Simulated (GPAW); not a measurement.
Entries from a set of simulations; values are calculated unless marked as measured.

```
! title: Sr2TaGaO6 (I4/m): one start, several treatments of the self-energy
! method: DFT, LDA, plane waves, PAW (and 3 further levels or steps)
! program: GPAW 26.7.0
! settings of one run: cutoff 600 eV, GPAW PAW setups 1.2.1 data release, 4×4×4 k-mesh, nbands 573
! cost: 6 runs, 60 min in all on 4 MPI ranks of Intel Xeon Platinum 8488C (Sapphire Rapids), shared host (the runs of this entry)
! notes: The cell and positions come from the Crystallography Open Database and are kept as given unless a step says otherwise. Limits: no spin-orbit coupling. Bands and cutoff are finite, so the gap is not at the basis limit. The miss can reach some tenths of an eV and take either sign; the mesh is an error of its own.
! G0W0, Godby-Needs plasmon pole: 5.967 eV
! one-shot HSE06: 6.142 eV
! G0W0, extrapolated in the cutoff: 6.165 eV
! one-shot PBE0: 6.831 eV
! G0W0, full frequency, Hilbert transform: 5.899 eV
! known limits: not at the basis limit; no spin-orbit coupling
CELL_PARAMETERS angstrom
-2.78769 2.78769 3.94745
2.78770 -2.78769 3.94745
2.78769 2.78769 -3.94745
ATOMIC_POSITIONS crystal
Sr 0.75000 0.25000 0.50000
Sr 0.25000 0.75000 0.50000
Ta 0.50000 0.50000 0.00000
Ga 0.00000 0.00000 0.00000
O 0.24990 0.24990 0.00000
O 0.75010 0.75010 0.00000
O 0.23270 0.26710 0.49980
O 0.26710 0.76730 0.03440
O 0.76730 0.73290 0.50020
O 0.73290 0.23270 0.96560
```

[Paths, hosts, dates, memory and timing lines, banners, echoed tables and standing remarks are left out of the program output.]

[Logs are printed without paths, hosts, clocks, repeated set-up lines and the standing remarks that a program may print on its own settings, such as how far it seeks lower states.]

[Runs of the session that timed out or met a known fault of the program may be left out.]

[Hosts, paths, dates, database ids (printed as entryN), source tags and the programs' standing remarks are cut or masked in the printed files.]
